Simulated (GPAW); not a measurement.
# WN2 (R-3m): the N K absorption edge, part 2 of 3

What does one-electron theory with a core hole give for the N K edge of WN2 (R-3m)?

GPAW 26.7.0; X-ray absorption from dipole matrix elements to empty bands, plane-wave PAW LDA.

So far. Step 2 (Ground state of the crystal): The mesh shows no gap, so the system is treated as a metal and the core electron is put at the Fermi level (neutral cell). Step 3 (Spectrum without a core hole, N atom 2): Main maxima below 24 eV (height): 0.9 eV (2.08), 3.9 eV (2.81), 5.6 eV (2.98), 13.4 eV (0.65) and 19.6 eV (0.45). A K edge sees empty p states on the absorber.

## (5) Spectrum with XCH, N atom 2

The holes are 5.8 Å apart. In GPAW the data set carries the hole's charge, so charge=0 means a charged cell and charge=-1 a neutral one. The excited electron is kept in the cell, where it fills the lowest empty states and screens the hole. After the field has converged, empty bands are computed with the density fixed and the dipole matrix elements are summed.

xas.py

```python
import numpy as np
from ase import Atoms
from ase.parallel import parprint, paropen
from gpaw import GPAW, PW, FermiDirac, Mixer, MixerDif, setup_paths
from gpaw.test import gen
setup_paths.insert(0, '.')
gen('N', name='fch1s', xcname='LDA', corehole=(1, 0, 1), write_xml=True)
from gpaw.mpi import world
world.barrier()

atoms = Atoms('W4N8',
    cell=[[5.78, 0, 0],
     [2.89, -5.00562683, 0],
     [2.89, 1.66854228, -5.46666667]],
    scaled_positions=[[0, 0, 0],
     [0, 0.5, 0],
     [0.5, 0, 0],
     [0.5, 0.5, 0],
     [0.646, 0.177, 0.531],
     [0.646, 0.677, 0.531],
     [0.146, 0.177, 0.531],
     [0.146, 0.677, 0.531],
     [0.354, 0.823, 0.469],
     [0.354, 0.323, 0.469],
     [0.854, 0.823, 0.469],
     [0.854, 0.323, 0.469]],
    pbc=True)
atoms.calc = calc = GPAW(legacy_gpaw=True, mode=PW(500, force_complex_dtype=True), xc='LDA', setups={4: 'fch1s'},
    kpts={'size': (5, 5, 5), 'gamma': True}, occupations=FermiDirac(0.1),
    charge=-1, mixer=Mixer(0.1, 5, 50), maxiter=150,
    convergence={'density': 0.0001, 'eigenstates': 1e-6}, txt='scf.txt')
energy = atoms.get_potential_energy() + calc.get_reference_energy()
ef = calc.get_fermi_level()
out = dict(energy=energy, fermi=ef, forces=atoms.get_forces().tolist())
parprint(f'all-electron energy {energy:.4f} eV, Fermi level {ef:.4f} eV')
ev = np.array([[calc.get_eigenvalues(k, s) for k in range(len(calc.get_ibz_k_points()))] for s in range(calc.get_number_of_spins())])
out['homo'], out['lumo'], out['counts'] = ev[ev < ef].max(), ev[ev > ef].min(), sorted(set((ev < ef).sum((0, 2)).tolist()))
out['filled'] = (ev[:, 0] < ef).sum(1).tolist()

from ase.units import Ha
from gpaw.xas import dipole_matrix_elements
nb = int(calc.get_number_of_electrons() / 2) + 117
top, nb = nb, nb + 8 + nb // 12
nscf = calc.fixed_density(kpts={'size': (6, 6, 6), 'gamma': True}, nbands=nb,
    convergence={'bands': top, 'eigenstates': 5e-3}, maxiter=60, txt='nscf.txt')
cell = atoms.cell.array
ops = [cell.T @ U.T @ np.linalg.inv(cell.T) for U in nscf.wfs.kd.symmetry.op_scc]
E = np.arange(-6, 34, 0.1)
fwhm = np.interp(E, [4, 25], [0.9, 3.5])
Y, X, zero, highest = 0, 0, 1e9, 1e9
for spin in range(nscf.get_number_of_spins()):
    wfs = nscf.wfs
    mine = wfs.bd.get_slice()  # this rank's bands
    A = dipole_matrix_elements(wfs.setups[4])
    eps = np.zeros((wfs.kd.nibzkpts, nb))
    d = np.zeros((3, A.shape[1], wfs.kd.nibzkpts, nb), complex)
    for kpt in wfs.kpt_u:
        if kpt.s == spin and 4 in kpt.P_ani:
            eps[kpt.k, mine] = kpt.eps_n * Ha
            d[:, :, kpt.k, mine] = (kpt.weight * wfs.nspins / 2) ** 0.5 * np.inner(A, kpt.P_ani[4])
    world.sum(eps)
    world.sum(d)
    T = np.einsum('amkn,bmkn->abkn', d, d.conj()).real
    T = sum(np.einsum('ai,ijkn,bj->abkn', R, T, R) for R in ops) / len(ops)
    empty = eps > ef
    zero, highest = min(zero, eps[empty].min()), min(highest, eps[:, top - 1].min())
    lines = [(eps, T, empty)] if spin == 0 else lines + [(eps, T, empty)]
for eps, T, empty in lines:
    f = np.einsum('aakn->akn', T).reshape(3, -1)
    x = eps.ravel() - zero
    w = np.interp(x, E, fwhm) / 2.35482
    g = np.exp(-0.5 * ((E[:, None] - x) / w) ** 2) / (w * (2 * np.pi) ** 0.5)
    Y = Y + (f * empty.ravel()) @ g.T
    X = X + (f * ~empty.ravel()) @ g.T
out.update(E=E.round(2).tolist(), xas=Y.tolist(), xes=X.tolist(), zero=zero, valid=highest - zero, nk=len(eps), nb=nb)
for i in range(0, len(E), 10):
    parprint(f'{E[i]:7.2f}', *(f'{v:10.3e}' for v in Y[:, i]))
import json
with paropen('out.json', 'w') as f:
    json.dump(out, f)
```

Launch:

```sh
> OMP_NUM_THREADS=1 mpirun -n 4 gpaw python xas.py
```

Numbers of over 12 decimals in the logs are rounded to 6 here.

The program printed:

```text
Input parameters:
  charge: -1
  convergence: {density: 0.0001,
                eigenstates: 1e-06}
  kpts: {gamma: True,
         size: (5, 5, 5)}
  maxiter: 150
  mixer: {backend: pulay,
          beta: 0.1,
          method: separate,
          nmaxold: 5,
          weight: 50}
  mode: {ecut: 500.0,
         force_complex_dtype: True,
         name: pw}
  occupations: {fixmagmom: False,
                name: fermi-dirac,
                width: 0.1}
  setups: {4: fch1s}

Initialize ...

[... PAW data sets ...]

Reference energy: -1765414.680156  # eV

Spin-paired calculation

[... convergence settings ...]
Symmetries present (total): 2
  [... symmetry matrices ...]

125 k-points: 5 x 5 x 5 Monkhorst-Pack grid
39 k-points in the irreducible part of the Brillouin zone
       k-points in crystal coordinates                weights
   0:     0.00000000    0.00000000    0.00000000          1/125
   1:     0.00000000    0.00000000    0.20000000          2/125
   2:     0.00000000    0.00000000    0.40000000          2/125
   3:     0.00000000    0.20000000   -0.40000000          2/125
   4:     0.00000000    0.20000000   -0.20000000          2/125
   5:     0.00000000    0.20000000    0.00000000          2/125
   6:     0.00000000    0.20000000    0.20000000          2/125
   7:     0.00000000    0.20000000    0.40000000          2/125
   8:     0.00000000    0.40000000   -0.40000000          2/125
   9:     0.00000000    0.40000000   -0.20000000          2/125
          ...
  38:     0.40000000    0.40000000    0.40000000          4/125

Wave functions: Plane wave expansion
  Cutoff energy: 500.000 eV
  Number of coefficients (min, max): 3997, 4034
  Pulay-stress correction: 0.000000 eV/Ang^3 (de/decut=0.000000)
  Using FFTW library
  Wavefunction extrapolation:
    Improved wavefunction reuse through dual PAW basis

Occupation numbers: Fermi-Dirac:
  width: 0.1000  # eV

Eigensolver
   Davidson(niter=2)

Densities:
  Coarse grid: 35*35*35 grid
  Fine grid: 70*70*70 grid
  Total Charge: 0.000000

Density mixing:
  Method: separate
  Backend: pulay
  Linear mixing parameter: 0.1
  old densities: 5
  Width of damping distribution: 1.1
  Damping of long wavelength oscillations: 50

[... Hamiltonian set-up ...]
Number of atoms: 12
Number of atomic orbitals: 84
Number of bands in calculation: 63
Number of valence electrons: 97
Bands to converge: occupied

... initialized

Initializing position-dependent things.

Density initialized from atomic densities
Creating initial wave functions:
  63 bands from LCAO basis set

          W      W
           W      W

                 N  N   N  N

                  N  N    N N

Atomic positions and initial magnetic moments

Positions:
   0 W      0.000000    0.000000    0.000000    ( 0.0000,  0.0000,  0.0000)
   1 W      1.445000   -2.502813    0.000000    ( 0.0000,  0.0000,  0.0000)
   2 W      2.890000    0.000000    0.000000    ( 0.0000,  0.0000,  0.0000)
   3 W      4.335000   -2.502813    0.000000    ( 0.0000,  0.0000,  0.0000)
   4 N      5.780000    0.000000   -2.902800    ( 0.0000,  0.0000,  0.0000)
   5 N      7.225000   -2.502813   -2.902800    ( 0.0000,  0.0000,  0.0000)
   6 N      2.890000    0.000000   -2.902800    ( 0.0000,  0.0000,  0.0000)
   7 N      4.335000   -2.502813   -2.902800    ( 0.0000,  0.0000,  0.0000)
   8 N      5.780000   -3.337085   -2.563867    ( 0.0000,  0.0000,  0.0000)
   9 N      4.335000   -0.834271   -2.563867    ( 0.0000,  0.0000,  0.0000)
  10 N      8.670000   -3.337085   -2.563867    ( 0.0000,  0.0000,  0.0000)
  11 N      7.225000   -0.834271   -2.563867    ( 0.0000,  0.0000,  0.0000)

Unit cell:
           periodic     x           y           z      points  spacing
  1. axis:    yes    5.780000    0.000000    0.000000    35     0.1221
  2. axis:    yes    2.890000   -5.005627    0.000000    35     0.1368
  3. axis:    yes    2.890000    1.668542   -5.466667    35     0.1562

  Lengths:   5.780000   5.780000   6.404731
  Angles:   90.000000  63.177440  60.000000

Effective grid spacing dv^(1/3) = 0.1545

iter:   1  -119.085295
iter:   2  -104.879640   -0.64  -0.94
iter:   3  -101.476021   -0.94  -1.12
iter:   4  -100.851708   -1.43  -1.25
iter:   5  -100.215440   -1.61  -1.34
iter:   6  -100.142663   -1.80  -1.66
iter:   7  -100.084180   -2.43  -1.97
iter:   8  -100.076246   -3.06  -2.13
iter:   9  -100.070279c  -3.13  -2.28
iter:  10  -100.069986c  -3.64  -2.64
iter:  11  -100.069925c  -3.98  -3.02
iter:  12  -100.069900c  -4.26  -3.13
iter:  13  -100.069885c  -4.79  -3.27
iter:  14  -100.069873c  -5.46  -3.38
iter:  15  -100.069865c  -5.67  -3.49
iter:  16  -100.069855c  -5.92  -3.92
iter:  17  -100.069853c  -6.49c -4.22c

Converged after 17 iterations.

Dipole moment: (0.120807, -0.273200, 0.034664) |e|*Ang

Energy contributions relative to reference atoms: (reference = -1765414.680156)

Kinetic:        -52.642035
Potential:      +30.608384
External:        +0.000000
XC:             -77.109445
Entropy (-ST):   -0.308916
Local:           -0.772299
SIC:             +0.000000
--------------------------
Free energy:   -100.224311
Extrapolated:  -100.069853

Showing only first 2 kpts
 Kpt  Band  Eigenvalues  Occupancy
  0    46      6.93786    1.99976
  0    47      7.64680    1.74710
  0    48      7.64681    1.74709
  0    49      9.11328    0.00001

  1    46      7.31798    1.98925
  1    47      7.63275    1.77656
  1    48      7.63275    1.77655
[...]
Fermi level: 7.84007

No gap
No difference between direct/indirect transitions

Forces in eV/Ang:
  0 W     0.00000    0.00002    0.33081
  1 W    -0.09083   -0.05246   -0.16815
  2 W     0.00000    0.10490   -0.16816
  3 W     0.09083   -0.05246   -0.16815
  4 N     0.00000    0.00006   -0.22706
  5 N     0.25985    0.15003   -0.11051
  6 N     0.00000   -0.30005   -0.11051
  7 N    -0.25985    0.15003   -0.11051
  8 N     0.00000   -0.00000    0.10083
  9 N    -1.27547   -0.73640    0.20942
 10 N     0.00000    1.47274    0.20945
 11 N     1.27547   -0.73640    0.20942
Scalar-relativistic atomic LDA calculation for N (Nitrogen, Z=7)
Core hole in 1s state (1s occupation: 1.0)
300 radial gridpoints.
|------------------------------------------------|
|------------------------------------------------|
[... the atom generator's iteration count ...]

Energy contributions:
-------------------------
Kinetic:      +38.530757
XC:            -4.452581
Potential:    -72.816894
-------------------------
Total:        -38.738717

state      eigenvalue         ekin         rmax
-----------------------------------------------
1s^1.0 :   -16.643762    23.347388        0.145
2s^2.0 :    -1.332146     3.154276        0.915
2p^3.0 :    -0.925852     2.958273        0.782
-----------------------------------------------
(units: Bohr and Hartree)

Generating PAW setup
Kinetic energy of the core from tauc = 23.362075
Cutoffs:
rc(s)=1.140
rc(p)=1.000
rc(d)=1.090
rc(vbar)=1.120
rc(comp)=1.090
rc(nct)=1.140

Kinetic energy of the core states: 23.347388
Charge: 1.0
Core electrons: 1.0
Valence electrons: 5.0
Pseudo-core charge: 0.003881
Shape function alpha=8.417
Pseudo-electron charge 4.904142
state    eigenvalue         norm
--------------------------------
2s(2) :    -1.332146     1.098259
*s    :    -0.332146
2p(3) :    -0.925852     0.901248
*p    :     0.074148
*d    :     0.000000
--------------------------------

Diagonalizing with gridspacing h=0.050

state   all-electron     PAW
-------------------------------
2s:      -1.332146    -1.333594
2p:      -0.925852    -0.929974
*d:                   -0.063788
*f:                   -0.013854
-------------------------------
<dir> UserWarning: Initial realspace grid (30,30,35) inconsistent with symmetries.
  warnings.warn(
<dir> UserWarning: Using symmetrized grid: (35,35,35).

  warnings.warn('Using symmetrized grid: ({},{},{}).\n'.format(*N_c))
<dir> UserWarning: Initial realspace grid (30,30,35) inconsistent with symmetries.
  warnings.warn(
<dir> UserWarning: Using symmetrized grid: (35,35,35).

  warnings.warn('Using symmetrized grid: ({},{},{}).\n'.format(*N_c))
<dir> UserWarning: Initial realspace grid (30,30,35) inconsistent with symmetries.
  warnings.warn(
<dir> UserWarning: Using symmetrized grid: (35,35,35).

  warnings.warn('Using symmetrized grid: ({},{},{}).\n'.format(*N_c))
<dir> UserWarning: Initial realspace grid (30,30,35) inconsistent with symmetries.
  warnings.warn(
<dir> UserWarning: Using symmetrized grid: (35,35,35).

  warnings.warn('Using symmetrized grid: ({},{},{}).\n'.format(*N_c))
all-electron energy -1765514.7500 eV, Fermi level 7.8401 eV
[...]
31.00  8.612e-05  8.612e-05  5.728e-05
  32.00  8.017e-05  8.017e-05  5.269e-05
  33.00  6.985e-05  6.985e-05  5.077e-05
```

Elapsed: 4.4 min, on 4 MPI ranks of Intel Xeon Platinum 8488C (Sapphire Rapids), shared host; peak memory 0.7 GiB.

The N K spectrum, N atom 2, excited-electron core hole (neutral cell) (energy from the lowest empty level; intensity scaled to a mean of 1 over the first 20 eV; polarised curves are means over the symmetry-equivalent atoms):

| E (eV) | isotropic | ε ⊥ c | ε ∥ c |
| --- | --- | --- | --- |
| -2.0 | 0.00 | 0.00 | 0.00 |
| -1.4 | 0.00 | 0.00 | 0.00 |
| -0.8 | 0.06 | 0.06 | 0.06 |
| -0.2 | 0.96 | 0.93 | 1.02 |
| 0.4 | 2.42 | 2.20 | 2.87 |
| 1.0 | 2.57 | 2.59 | 2.54 |
| 1.6 | 2.82 | 3.36 | 1.76 |
| 2.2 | 4.30 | 5.87 | 1.16 |
| 2.8 | 3.95 | 5.61 | 0.65 |
| 3.4 | 1.99 | 2.72 | 0.54 |
| 4.0 | 2.14 | 2.95 | 0.52 |
| 4.6 | 1.96 | 2.68 | 0.51 |
| 5.2 | 1.18 | 1.53 | 0.48 |
| 5.8 | 0.98 | 1.29 | 0.37 |
| 6.4 | 0.50 | 0.61 | 0.30 |
| 7.0 | 0.25 | 0.20 | 0.34 |
| 7.6 | 0.25 | 0.16 | 0.43 |
| 8.2 | 0.30 | 0.19 | 0.51 |
| 8.8 | 0.28 | 0.18 | 0.50 |
| 9.4 | 0.24 | 0.15 | 0.41 |
| 10.0 | 0.21 | 0.15 | 0.32 |
| 10.6 | 0.20 | 0.18 | 0.25 |
| 11.2 | 0.25 | 0.27 | 0.21 |
| 11.8 | 0.36 | 0.43 | 0.22 |
| 12.4 | 0.51 | 0.63 | 0.28 |
| 13.0 | 0.62 | 0.74 | 0.37 |
| 13.6 | 0.62 | 0.71 | 0.43 |
| 14.2 | 0.53 | 0.57 | 0.44 |
| 14.8 | 0.42 | 0.40 | 0.44 |
| 15.4 | 0.33 | 0.27 | 0.46 |
| 16.0 | 0.30 | 0.18 | 0.55 |
| 16.6 | 0.32 | 0.14 | 0.69 |
| 17.2 | 0.37 | 0.13 | 0.84 |
| 17.8 | 0.42 | 0.16 | 0.94 |
| 18.4 | 0.46 | 0.20 | 0.99 |
| 19.0 | 0.49 | 0.24 | 0.99 |
| 19.6 | 0.50 | 0.27 | 0.95 |
| 20.2 | 0.48 | 0.28 | 0.88 |
| 20.8 | 0.45 | 0.27 | 0.80 |
| 21.4 | 0.43 | 0.27 | 0.74 |
| 22.0 | 0.42 | 0.28 | 0.70 |
| 22.6 | 0.41 | 0.29 | 0.65 |
| 23.2 | 0.40 | 0.30 | 0.61 |
| 23.8 | 0.39 | 0.30 | 0.56 |
| 24.4 | 0.38 | 0.30 | 0.52 |
| 25.0 | 0.37 | 0.30 | 0.50 |
| 25.6 | 0.38 | 0.32 | 0.49 |
| 26.2 | 0.40 | 0.35 | 0.48 |
| 26.8 | 0.43 | 0.40 | 0.47 |
| 27.4 | 0.46 | 0.46 | 0.47 |
| 28.0 | 0.50 | 0.52 | 0.46 |
| 28.6 | 0.53 | 0.56 | 0.46 |
| 29.2 | 0.55 | 0.59 | 0.45 |
| 29.8 | 0.55 | 0.60 | 0.44 |
| 30.4 | 0.54 | 0.60 | 0.42 |
| 31.0 | 0.52 | 0.59 | 0.39 |
| 31.6 | 0.50 | 0.57 | 0.37 |

Main maxima below 24 eV (height): 2.4 eV (4.54), 4.2 eV (2.27), 13.3 eV (0.63) and 19.4 eV (0.50). 

The total-energy difference is 402.83 eV. One term is added: -7.76 eV, since the hole is spin-paired here and a spin-polarised one costs that much less in the free atom (computed apart). The photon energy is then 395.07 eV. The functional leaves an error in such absolute values: in the free atom LDA prices this hole 3.5 eV below PBE (computed apart), and PBE is itself good to a few eV.

## (6) Cell without a hole, the energy reference

The cell and mesh change for the next run, so it gets a reference energy of its own.

scf.py

```python
import numpy as np
from ase import Atoms
from ase.parallel import parprint, paropen
from gpaw import GPAW, PW, FermiDirac, Mixer, MixerDif, setup_paths
from gpaw.test import gen
setup_paths.insert(0, '.')
gen('N', name='nch1s', xcname='LDA', corehole=(1, 0, 0), write_xml=True)
from gpaw.mpi import world
world.barrier()

atoms = Atoms('WN2',
    cell=[[-2.89, 0, 0],
     [1.445, -2.50281342, 0],
     [1.445, 0.83427114, 5.46666667]],
    scaled_positions=[[0, 0, 0],
     [0.646, 0.823, 0.469],
     [0.354, 0.177, 0.531]],
    pbc=True)
atoms.calc = calc = GPAW(legacy_gpaw=True, mode=PW(500, force_complex_dtype=True), xc='LDA', setups={1: 'nch1s'},
    kpts={'size': (8, 8, 8), 'gamma': True}, occupations=FermiDirac(0.1),
    charge=0, mixer=Mixer(0.1, 5, 50), maxiter=150,
    convergence={'density': 0.0001, 'eigenstates': 1e-6}, txt='scf.txt')
energy = atoms.get_potential_energy() + calc.get_reference_energy()
ef = calc.get_fermi_level()
out = dict(energy=energy, fermi=ef, forces=atoms.get_forces().tolist())
parprint(f'all-electron energy {energy:.4f} eV, Fermi level {ef:.4f} eV')
ev = np.array([[calc.get_eigenvalues(k, s) for k in range(len(calc.get_ibz_k_points()))] for s in range(calc.get_number_of_spins())])
out['homo'], out['lumo'], out['counts'] = ev[ev < ef].max(), ev[ev > ef].min(), sorted(set((ev < ef).sum((0, 2)).tolist()))
out['filled'] = (ev[:, 0] < ef).sum(1).tolist()
import json
with paropen('out.json', 'w') as f:
    json.dump(out, f)
```

Launch:

```sh
> OMP_NUM_THREADS=1 mpirun -n 4 gpaw python scf.py
```

The program printed:

```text
Input parameters:
  convergence: {density: 0.0001,
                eigenstates: 1e-06}
  kpts: {gamma: True,
         size: (8, 8, 8)}
  maxiter: 150
  mixer: {backend: pulay,
          beta: 0.1,
          method: separate,
          nmaxold: 5,
          weight: 50}
  mode: {ecut: 500.0,
         force_complex_dtype: True,
         name: pw}
  occupations: {fixmagmom: False,
                name: fermi-dirac,
[...]
<dir> UserWarning: Initial realspace grid (15,15,30) inconsistent with symmetries.
  warnings.warn(
<dir> UserWarning: Initial realspace grid (15,15,30) inconsistent with symmetries.
  warnings.warn(
<dir> UserWarning: Using symmetrized grid: (30,30,30).

  warnings.warn('Using symmetrized grid: ({},{},{}).\n'.format(*N_c))
<dir> UserWarning: Using symmetrized grid: (30,30,30).

  warnings.warn('Using symmetrized grid: ({},{},{}).\n'.format(*N_c))
all-electron energy -441479.4119 eV, Fermi level 7.9121 eV
[key lines of the parts left out:]
Converged after 12 iterations.
Dipole moment: (0.000000, -0.000000, -0.000000) |e|*Ang
Free energy:    -21.595650
Fermi level: 7.91211
```

Run time: 28 s. Hardware: 4 MPI ranks; peak memory 0.22 GiB.

(Continued in part 3 of 3.)

[Banner, clock and machine lines of the logs are left out without a mark of their own.]

[Logs are printed without paths, hosts, clocks, repeated set-up lines and the standing remarks that a program may print on its own settings, such as how far it seeks lower states.]

[Hosts, paths, dates, database ids (printed as entryN), source tags and the programs' standing remarks are cut or masked in the printed files.]

[Lists of maxima count a maximum above −3 eV only where it reaches 4 % of the highest in the window and stands out from its surroundings by 2 % of it (1.5 % where it reaches 55 %); shoulders and weaker maxima are passed over, and of the rest the first, up to two pre-edge ones and the few strongest are named.]
